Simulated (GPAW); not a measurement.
## Ti K-edge XANES of NaTiS2 (P-3m1)

Aim: the near-edge shape at the Ti K edge of NaTiS2 (P-3m1), and what the core hole does to it.

Program: GPAW 26.7.0. Level of theory: X-ray absorption from dipole matrix elements to empty bands, plane-wave PAW LDA. Results are calculated unless marked as measured.

### 1. Set-up

Symmetry: P-3m1, No. 164, trigonal system. Conventional cell: a = 3.557 Å, b = 3.557 Å, c = 6.721 Å, α = 90.00°, β = 90.00°, γ = 120.00°. Nearest to Ti lie 6 S at 2.50 Å. Nearest to S lie 3 Ti at 2.50 Å and 3 Na at 2.83 Å. Nearest to Na lie 6 S at 2.83 Å. Farther neighbours and most contacts between anions are not listed.

Structure file:

```
Ti S Na
1.0
     3.55738    0.00000    0.00000
    -1.77869    3.08078    0.00000
     0.00000    0.00000    6.72082
Ti S Na
1 2 1
Direct
  0.00000 0.00000 0.00000
  0.33333 0.66667 0.21106
  0.66667 0.33333 0.78894
  0.00000 0.00000 0.50000
```

### 2. Ground state of the crystal

The ground state comes first: it tells whether the system has a gap, which decides how the excited electron is treated.

The input, scf.py:

```python
import numpy as np
from ase import Atoms
from ase.parallel import parprint, paropen
from gpaw import GPAW, PW, FermiDirac, Mixer, MixerDif, setup_paths
from gpaw.test import gen
setup_paths.insert(0, '.')
gen('Ti', name='nch1s', xcname='LDA', corehole=(1, 0, 0), write_xml=True)
from gpaw.mpi import world
world.barrier()

atoms = Atoms('TiS2Na',
    cell=[[3.55738217, 0, 0],
     [-1.77869109, 3.08078333, 0],
     [0, 0, 6.72081712]],
    scaled_positions=[[0, 0, 0],
     [0.33333333, 0.66666667, 0.21105754],
     [0.66666667, 0.33333333, 0.78894246],
     [0, 0, 0.5]],
    pbc=True)
atoms.calc = calc = GPAW(legacy_gpaw=True, mode=PW(500), xc='LDA', setups={0: 'nch1s'},
    kpts={'size': (8, 8, 4), 'gamma': True}, occupations=FermiDirac(0.05),
    charge=0, mixer=Mixer(0.1, 5, 50), maxiter=150,
    convergence={'density': 0.0001}, txt='scf.txt')
energy = atoms.get_potential_energy() + calc.get_reference_energy()
ef = calc.get_fermi_level()
out = dict(energy=energy, fermi=ef, forces=atoms.get_forces().tolist())
parprint(f'all-electron energy {energy:.4f} eV, Fermi level {ef:.4f} eV')
ev = np.array([[calc.get_eigenvalues(k, s) for k in range(len(calc.get_ibz_k_points()))] for s in range(calc.get_number_of_spins())])
out['homo'], out['lumo'], out['counts'] = ev[ev < ef].max(), ev[ev > ef].min(), sorted(set((ev < ef).sum((0, 2)).tolist()))
out['filled'] = (ev[:, 0] < ef).sum(1).tolist()
import json
with paropen('out.json', 'w') as f:
    json.dump(out, f)
```

Run with:

```console
> OMP_NUM_THREADS=1 mpirun -n 4 gpaw python scf.py
```

Numbers of over 12 decimals in the logs are rounded to 6 here.

The program printed:

```text
Input parameters:
  convergence: {density: 0.0001}
  kpts: {gamma: True,
         size: (8, 8, 4)}
  maxiter: 150
  mixer: {backend: pulay,
          beta: 0.1,
          method: separate,
          nmaxold: 5,
          weight: 50}
  mode: {ecut: 500.0,
         name: pw}
  occupations: {fixmagmom: False,
                name: fermi-dirac,
                width: 0.05}
  setups: {0: nch1s}

Initialize ...

[... PAW data sets ...]

Reference energy: -49221.825484  # eV

Spin-paired calculation

[... convergence settings ...]
Symmetries present (total): 2
  [... symmetry matrices ...]

256 k-points: 8 x 8 x 4 Monkhorst-Pack grid + [1/16,1/16,1/8]
132 k-points in the irreducible part of the Brillouin zone
       k-points in crystal coordinates                weights
   0:     0.00000000    0.00000000    0.00000000          1/256
   1:     0.00000000    0.00000000    0.25000000          2/256
   2:     0.00000000    0.00000000    0.50000000          1/256
   3:     0.00000000    0.12500000   -0.25000000          2/256
   4:     0.00000000    0.12500000    0.00000000          2/256
   5:     0.00000000    0.12500000    0.25000000          2/256
   6:     0.00000000    0.12500000    0.50000000          2/256
   7:     0.00000000    0.25000000   -0.25000000          2/256
   8:     0.00000000    0.25000000    0.00000000          2/256
   9:     0.00000000    0.25000000    0.25000000          2/256
          ...
 131:     0.50000000    0.50000000    0.50000000          1/256

Wave functions: Plane wave expansion
  Cutoff energy: 500.000 eV
  Number of coefficients (min, max): 1844, 1908
  Pulay-stress correction: 0.000000 eV/Ang^3 (de/decut=0.000000)
  Using FFTW library
  Wavefunction extrapolation:
    Improved wavefunction reuse through dual PAW basis

Occupation numbers: Fermi-Dirac:
  width: 0.0500  # eV

Eigensolver
   Davidson(niter=2)

Densities:
  Coarse grid: 20*20*35 grid
  Fine grid: 40*40*70 grid
  Total Charge: 0.000000

Density mixing:
  Method: separate
  Backend: pulay
  Linear mixing parameter: 0.1
  old densities: 5
  Width of damping distribution: 1.1
  Damping of long wavelength oscillations: 50

[... Hamiltonian set-up ...]
Number of atoms: 4
Number of atomic orbitals: 28
Number of bands in calculation: 23
Number of valence electrons: 31
Bands to converge: occupied

... initialized

Initializing position-dependent things.

Density initialized from atomic densities
Creating initial wave functions:
  23 bands from LCAO basis set

            S

       Na
         S

       Ti

Atomic positions and initial magnetic moments

Positions:
   0 Ti     0.000000    0.000000    0.000000    ( 0.0000,  0.0000,  0.0000)
   1 S     -0.000000    2.053856    1.418479    ( 0.0000,  0.0000,  0.0000)
   2 S      1.778691    1.026928    5.302338    ( 0.0000,  0.0000,  0.0000)
   3 Na     0.000000    0.000000    3.360409    ( 0.0000,  0.0000,  0.0000)

Unit cell:
           periodic     x           y           z      points  spacing
  1. axis:    yes    3.557382    0.000000    0.000000    20     0.1540
  2. axis:    yes   -1.778691    3.080783    0.000000    20     0.1540
  3. axis:    yes    0.000000    0.000000    6.720817    35     0.1920

  Lengths:   3.557382   3.557382   6.720817
  Angles:   90.000000  90.000000 120.000000

Effective grid spacing dv^(1/3) = 0.1739

iter:   1   -24.502855
iter:   2   -24.249627   -1.09  -1.23
iter:   3   -23.983392   -1.74  -1.32
iter:   4   -23.978161   -2.64  -1.51
iter:   5   -23.942120   -2.02  -1.54
iter:   6   -23.930079   -2.89  -1.89
iter:   7   -23.930516c  -3.84  -2.65
iter:   8   -23.930318c  -3.87  -2.75
iter:   9   -23.930021c  -4.99  -2.95
iter:  10   -23.929970c  -4.72  -3.24
iter:  11   -23.929946c  -5.88  -3.49
iter:  12   -23.929942c  -6.46  -3.77
iter:  13   -23.929942c  -7.16  -3.89
iter:  14   -23.929942c  -7.30  -3.96
iter:  15   -23.929943c  -8.01c -4.44c

Converged after 15 iterations.

Dipole moment: (0.000000, -0.000000, 0.000000) |e|*Ang

Energy contributions relative to reference atoms: (reference = -49221.825484)

Kinetic:        +18.728432
Potential:      -20.091676
External:        +0.000000
XC:             -22.566743
Entropy (-ST):   -0.027136
Local:           +0.013612
SIC:             +0.000000
--------------------------
Free energy:    -23.943510
Extrapolated:   -23.929943

Showing only first 2 kpts
 Kpt  Band  Eigenvalues  Occupancy
  0    13      4.58195    2.00000
  0    14      4.58195    2.00000
  0    15      5.84363    0.50392
  0    16      5.84363    0.50390

  1    13      4.54840    2.00000
  1    14      4.54840    2.00000
  1    15      5.84384    0.50231
  1    16      5.84384    0.50229

Fermi level: 5.78922

No gap
No difference between direct/indirect transitions

Forces in eV/Ang:
  0 Ti    0.00000    0.00000    0.00000
  1 S     0.00000   -0.00000   -0.26489
  2 S    -0.00000    0.00000    0.26489
  3 Na    0.00000    0.00000    0.00000
Scalar-relativistic atomic LDA calculation for Ti (Titanium, Z=22)
Core hole in 1s state (1s occupation: 2.0)
600 radial gridpoints.
|------------------------------------------------|
|------------------------------------------------|
[... the atom generator's iteration count ...]

Energy contributions:
-------------------------
Kinetic:     +858.169401
XC:           -40.035523
Potential:  -1669.760805
-------------------------
Total:       -851.626927

state      eigenvalue         ekin         rmax
-----------------------------------------------
1s^2.0 :  -178.412898   235.142209        0.046
2s^2.0 :   -19.674824    40.676506        0.270
2p^6.0 :   -16.315972    39.591103        0.219
3s^2.0 :    -2.287902     8.427789        0.869
3p^6.0 :    -1.425558     7.161594        0.900
3d^2.0 :    -0.164024     3.704740        0.977
4s^2.0 :    -0.168799     0.875365        2.882
4p^0.0 :    -0.056429     0.465286        3.811
-----------------------------------------------
(units: Bohr and Hartree)

Generating PAW setup
Kinetic energy of the core from tauc = 793.509929
Cutoffs:
rc(s)=2.400
rc(p)=2.000
rc(d)=2.000
rc(vbar)=1.800
rc(comp)=2.300
rc(nct)=2.400

Kinetic energy of the core states: 789.184048
Charge: 0.0
Core electrons: 10.0
Valence electrons: 12.0
Pseudo-core charge: 0.000001
Shape function alpha=1.890
Pseudo-electron charge 6.382666
state    eigenvalue         norm
--------------------------------
3s(2) :    -2.287902     0.302066
4s(2) :    -0.168799     0.990650
3p(6) :    -1.425558     0.436626
4p(0) :    -0.056429     0.981035
3d(2) :    -0.164024     0.588737
*d    :     0.835976
--------------------------------

Diagonalizing with gridspacing h=0.050

state   all-electron     PAW
-------------------------------
3s:      -2.287902    -2.288205
3p:      -1.425558    -1.426242
3d:      -0.164024    -0.164519
*f:                    0.065395
-------------------------------
all-electron energy -49245.7554 eV, Fermi level 5.7892 eV
```

The job ended after 22 s (4 MPI ranks of Arm Neoverse V2, shared host; peak memory 0.22 GiB; 87 s of CPU time).

The mesh shows no gap, so the system is treated as a metal and the core electron is put at the Fermi level (neutral cell).

### 3. Spectrum without a core hole, Ti atom 1

Without a hole the spectrum is the empty density of states of the right symmetry on the absorber, weighted by matrix elements. It needs only the small cell and serves as the baseline. The data set with a hole of occupation 0 only carries the core orbital.

The absorber has 6 S at 2.50 Å (octahedral, site symmetry -3m).

The input, xas.py:

```python
import numpy as np
from ase import Atoms
from ase.parallel import parprint, paropen
from gpaw import GPAW, PW, FermiDirac, Mixer, MixerDif, setup_paths
from gpaw.test import gen
setup_paths.insert(0, '.')
gen('Ti', name='nch1s', xcname='LDA', corehole=(1, 0, 0), write_xml=True)
from gpaw.mpi import world
world.barrier()

atoms = Atoms('TiS2Na',
    cell=[[3.55738217, 0, 0],
     [-1.77869109, 3.08078333, 0],
     [0, 0, 6.72081712]],
    scaled_positions=[[0, 0, 0],
     [0.33333333, 0.66666667, 0.21105754],
     [0.66666667, 0.33333333, 0.78894246],
     [0, 0, 0.5]],
    pbc=True)
atoms.calc = calc = GPAW(legacy_gpaw=True, mode=PW(500), xc='LDA', setups={0: 'nch1s'},
    kpts={'size': (11, 11, 5), 'gamma': True}, occupations=FermiDirac(0.1),
    charge=0, mixer=Mixer(0.1, 5, 50), maxiter=150,
    convergence={'density': 0.0001}, txt='scf.txt')
energy = atoms.get_potential_energy() + calc.get_reference_energy()
ef = calc.get_fermi_level()
out = dict(energy=energy, fermi=ef, forces=atoms.get_forces().tolist())
parprint(f'all-electron energy {energy:.4f} eV, Fermi level {ef:.4f} eV')
ev = np.array([[calc.get_eigenvalues(k, s) for k in range(len(calc.get_ibz_k_points()))] for s in range(calc.get_number_of_spins())])
out['homo'], out['lumo'], out['counts'] = ev[ev < ef].max(), ev[ev > ef].min(), sorted(set((ev < ef).sum((0, 2)).tolist()))
out['filled'] = (ev[:, 0] < ef).sum(1).tolist()

from ase.units import Ha
from gpaw.xas import dipole_matrix_elements
nb = int(calc.get_number_of_electrons() / 2) + 52
top, nb = nb, nb + 8 + nb // 12
nscf = calc.fixed_density(kpts={'size': (8, 8, 4), 'gamma': True}, nbands=nb,
    convergence={'bands': top, 'eigenstates': 1e-5}, maxiter=60, txt='nscf.txt')
cell = atoms.cell.array
ops = [cell.T @ U.T @ np.linalg.inv(cell.T) for U in nscf.wfs.kd.symmetry.op_scc]
E = np.arange(-25, 34, 0.1)
fwhm = np.interp(E, [4, 25], [0.94, 3.5])
Y, X, zero, highest = 0, 0, 1e9, 1e9
for spin in range(nscf.get_number_of_spins()):
    wfs = nscf.wfs
    A = dipole_matrix_elements(wfs.setups[0])
    eps = np.zeros((wfs.kd.nibzkpts, nb))
    d = np.zeros((3, A.shape[1], wfs.kd.nibzkpts, nb), complex)
    for kpt in wfs.kpt_u:
        if kpt.s == spin and 0 in kpt.P_ani:
            eps[kpt.k] = kpt.eps_n * Ha
            d[:, :, kpt.k] = (kpt.weight * wfs.nspins / 2) ** 0.5 * np.inner(A, kpt.P_ani[0])
    world.sum(eps)
    world.sum(d)
    T = np.einsum('amkn,bmkn->abkn', d, d.conj()).real
    T = sum(np.einsum('ai,ijkn,bj->abkn', R, T, R) for R in ops) / len(ops)
    empty = eps > ef
    zero, highest = min(zero, eps[empty].min()), min(highest, eps[:, top - 1].min())
    lines = [(eps, T, empty)] if spin == 0 else lines + [(eps, T, empty)]
for eps, T, empty in lines:
    f = np.einsum('aakn->akn', T).reshape(3, -1)
    x = eps.ravel() - zero
    w = np.interp(x, E, fwhm) / 2.35482
    g = np.exp(-0.5 * ((E[:, None] - x) / w) ** 2) / (w * (2 * np.pi) ** 0.5)
    Y = Y + (f * empty.ravel()) @ g.T
    X = X + (f * ~empty.ravel()) @ g.T
out.update(E=E.round(2).tolist(), xas=Y.tolist(), xes=X.tolist(), zero=zero, valid=highest - zero, nk=len(eps), nb=nb)
for i in range(0, len(E), 10):
    parprint(f'{E[i]:7.2f}', *(f'{v:10.3e}' for v in Y[:, i]))
import json
with paropen('out.json', 'w') as f:
    json.dump(out, f)
```

Run with:

```console
> OMP_NUM_THREADS=1 mpirun -n 4 gpaw python xas.py
```

The program printed:

```text
Input parameters:
  convergence: {density: 0.0001}
  kpts: {gamma: True,
         size: (11, 11, 5)}
  maxiter: 150
  mixer: {backend: pulay,
          beta: 0.1,
          method: separate,
          nmaxold: 5,
          weight: 50}
  mode: {ecut: 500.0,
         name: pw}
  occupations: {fixmagmom: False,
                name: fermi-dirac,
                width: 0.1}
  setups: {0: nch1s}

Initialize ...

[...]
*d    :     0.835976
--------------------------------

Diagonalizing with gridspacing h=0.050

state   all-electron     PAW
-------------------------------
3s:      -2.287902    -2.288205
3p:      -1.425558    -1.426242
3d:      -0.164024    -0.164519
*f:                    0.065395
-------------------------------
all-electron energy -49245.7646 eV, Fermi level 5.8018 eV
[...]
32.00  4.209e-07  4.209e-07  3.908e-07
  33.00  3.995e-07  3.995e-07  4.147e-07
[key lines of the parts left out:]
Converged after 15 iterations.
Dipole moment: (0.000000, -0.000000, 0.000000) |e|*Ang
Free energy:    -23.980347
Fermi level: 5.80177
```

Run time: 98 s. Hardware: 4 MPI ranks; peak memory 0.48 GiB.

The Ti K spectrum, Ti atom 1, no core hole (energy from the lowest empty level; intensity scaled to a mean of 1 over the first 20 eV; polarised curves are means over the symmetry-equivalent atoms):

```csv
E (eV),isotropic,ε ⊥ c,ε ∥ c
-2.0,0.00,0.00,0.00
-1.5,0.00,0.00,0.00
-1.0,0.00,0.00,0.00
-0.5,0.01,0.01,0.00
0.0,0.05,0.07,0.01
0.5,0.11,0.15,0.01
1.0,0.10,0.14,0.02
1.5,0.08,0.09,0.06
2.0,0.12,0.12,0.12
2.5,0.10,0.11,0.08
3.0,0.07,0.09,0.03
3.5,0.18,0.25,0.04
4.0,0.49,0.63,0.19
4.5,0.78,0.89,0.55
5.0,0.87,0.76,1.11
5.5,0.95,0.64,1.57
6.0,0.98,0.70,1.55
6.5,1.01,0.90,1.22
7.0,1.19,1.33,0.93
7.5,1.59,1.88,1.00
8.0,1.94,2.27,1.28
8.5,1.98,2.22,1.48
9.0,1.73,1.85,1.50
9.5,1.48,1.48,1.49
10.0,1.32,1.24,1.49
10.5,1.21,1.10,1.42
11.0,1.14,1.04,1.35
11.5,1.12,1.03,1.32
12.0,1.12,1.04,1.29
12.5,1.11,1.05,1.24
13.0,1.09,1.05,1.16
13.5,1.07,1.05,1.12
14.0,1.09,1.07,1.12
14.5,1.13,1.13,1.12
15.0,1.18,1.22,1.09
15.5,1.22,1.30,1.05
16.0,1.24,1.33,1.06
16.5,1.26,1.31,1.15
17.0,1.26,1.24,1.31
17.5,1.25,1.15,1.44
18.0,1.22,1.09,1.50
18.5,1.19,1.05,1.46
19.0,1.16,1.07,1.35
19.5,1.17,1.14,1.22
20.0,1.20,1.24,1.13
20.5,1.26,1.34,1.12
21.0,1.33,1.41,1.16
21.5,1.38,1.45,1.25
22.0,1.41,1.44,1.35
22.5,1.41,1.40,1.44
23.0,1.38,1.33,1.49
23.5,1.34,1.26,1.50
24.0,1.28,1.19,1.47
24.5,1.24,1.15,1.41
25.0,1.21,1.15,1.34
25.5,1.20,1.17,1.27
26.0,1.21,1.21,1.21
26.5,1.23,1.26,1.16
27.0,1.25,1.31,1.13
27.5,1.27,1.34,1.11
28.0,1.27,1.36,1.08
28.5,1.26,1.36,1.05
29.0,1.22,1.33,1.02
29.5,1.17,1.27,0.97
30.0,1.11,1.20,0.93
30.5,1.04,1.11,0.89
31.0,0.97,1.02,0.85
31.5,0.91,0.95,0.83
32.0,0.87,0.89,0.82
```

Main maxima below 30 eV (height): 2.1 eV (0.12), 8.3 eV (2.01), 16.9 eV (1.26), 22.2 eV (1.42) and 27.9 eV (1.27). A K edge sees empty p states. The first eV above the zero hold little dipole weight, as the lowest empty bands are of d character; the main edge, of 4p character, rises through 0.6 near 4 eV above the zero.

The same matrix elements for filled bands give the Ti K emission of Ti atom 1 (ground-state approximation; energy from the lowest empty level, largest value 1):

```csv
E (eV),emission
-24.00,0.00
-23.25,0.00
-22.50,0.00
-21.75,0.00
-21.00,0.00
-20.25,0.00
-19.50,0.00
-18.75,0.00
-18.00,0.00
-17.25,0.00
-16.50,0.00
-15.75,0.00
-15.00,0.00
-14.25,0.03
-13.50,0.33
-12.75,0.72
-12.00,0.10
-11.25,0.00
-10.50,0.00
-9.75,0.00
-9.00,0.00
-8.25,0.00
-7.50,0.00
-6.75,0.00
-6.00,0.07
-5.25,0.73
-4.50,0.86
-3.75,0.77
-3.00,1.00
-2.25,0.62
-1.50,0.12
-0.75,0.02
0.00,0.03
0.75,0.00
1.50,0.00
2.25,0.00
3.00,0.00
```

Emission maxima: -12.8 eV (0.75), -4.8 eV (1.00) and -3.0 eV (1.00).

### 4. Supercell without a hole, the energy reference

The photon energy needs a difference of total energies, so the cell and mesh of the coming hole run are first run without a hole.

Changes to scf.py since step 2:

```diff
@@ -10,13 +10,25 @@
 
-atoms = Atoms('TiS2Na',
-    cell=[[3.55738217, 0, 0],
-     [-1.77869109, 3.08078333, 0],
-     [0, 0, 6.72081712]],
+atoms = Atoms('Ti4S8Na4',
+    cell=[[0, 0, 6.72081712],
+     [7.11476435, 0, 0],
+     [-3.55738217, 6.16156667, 0]],
     scaled_positions=[[0, 0, 0],
-     [0.33333333, 0.66666667, 0.21105754],
-     [0.66666667, 0.33333333, 0.78894246],
-     [0, 0, 0.5]],
+     [0, 0, 0.5],
+     [0, 0.5, 0],
+     [0, 0.5, 0.5],
+     [0.21105754, 0.16666667, 0.33333333],
+     [0.21105754, 0.16666667, 0.83333333],
+     [0.21105754, 0.66666667, 0.33333333],
+     [0.21105754, 0.66666667, 0.83333333],
+     [0.78894246, 0.33333333, 0.16666667],
+     [0.78894246, 0.33333333, 0.66666667],
+     [0.78894246, 0.83333333, 0.16666667],
+     [0.78894246, 0.83333333, 0.66666667],
+     [0.5, 0, 0],
+     [0.5, 0, 0.5],
+     [0.5, 0.5, 0],
+     [0.5, 0.5, 0.5]],
     pbc=True)
 atoms.calc = calc = GPAW(legacy_gpaw=True, mode=PW(500), xc='LDA', setups={0: 'nch1s'},
-    kpts={'size': (8, 8, 4), 'gamma': True}, occupations=FermiDirac(0.05),
+    kpts={'size': (4, 4, 4), 'gamma': True}, occupations=FermiDirac(0.1),
     charge=0, mixer=Mixer(0.1, 5, 50), maxiter=150,
```

Run with:

```console
> OMP_NUM_THREADS=1 mpirun -n 4 gpaw python scf.py
```

The program printed:

```text
Input parameters:
  convergence: {density: 0.0001}
  kpts: {gamma: True,
         size: (4, 4, 4)}
  maxiter: 150
  mixer: {backend: pulay,
          beta: 0.1,
          method: separate,
          nmaxold: 5,
          weight: 50}
  mode: {ecut: 500.0,
         name: pw}
  occupations: {fixmagmom: False,
                name: fermi-dirac,
                width: 0.1}
  setups: {0: nch1s}

Initialize ...

[...]
4s(2) :    -0.168799     0.990650
3p(6) :    -1.425558     0.436626
4p(0) :    -0.056429     0.981035
3d(2) :    -0.164024     0.588737
*d    :     0.835976
--------------------------------

Diagonalizing with gridspacing h=0.050

state   all-electron     PAW
-------------------------------
3s:      -2.287902    -2.288205
3p:      -1.425558    -1.426242
3d:      -0.164024    -0.164519
*f:                    0.065395
-------------------------------
all-electron energy -196983.0450 eV, Fermi level 5.7935 eV
[key lines of the parts left out:]
Converged after 19 iterations.
Dipole moment: (-0.000000, -0.000000, 0.000000) |e|*Ang
Free energy:    -95.915777
Fermi level: 5.79351
```

Wall time 2.8 min (4 MPI ranks); peak memory 0.48 GiB; 11 min of CPU time.

Reference energy: -196983.045 eV with the cores included.

[end of part 1 of 3]

[Banner, clock and machine lines of the logs are left out without a mark of their own.]

[Logs are printed without paths, hosts, clocks, repeated set-up lines and the standing remarks that a program may print on its own settings, such as how far it seeks lower states.]

[Hosts, paths, dates, database ids (printed as entryN), source tags and the programs' standing remarks are cut or masked in the printed files.]

[Lists of maxima count a maximum above −3 eV only where it reaches 4 % of the highest in the window and stands out from its surroundings by 2 % of it (1.5 % where it reaches 55 %); shoulders and weaker maxima are passed over, and of the rest the first, up to two pre-edge ones and the few strongest are named.]
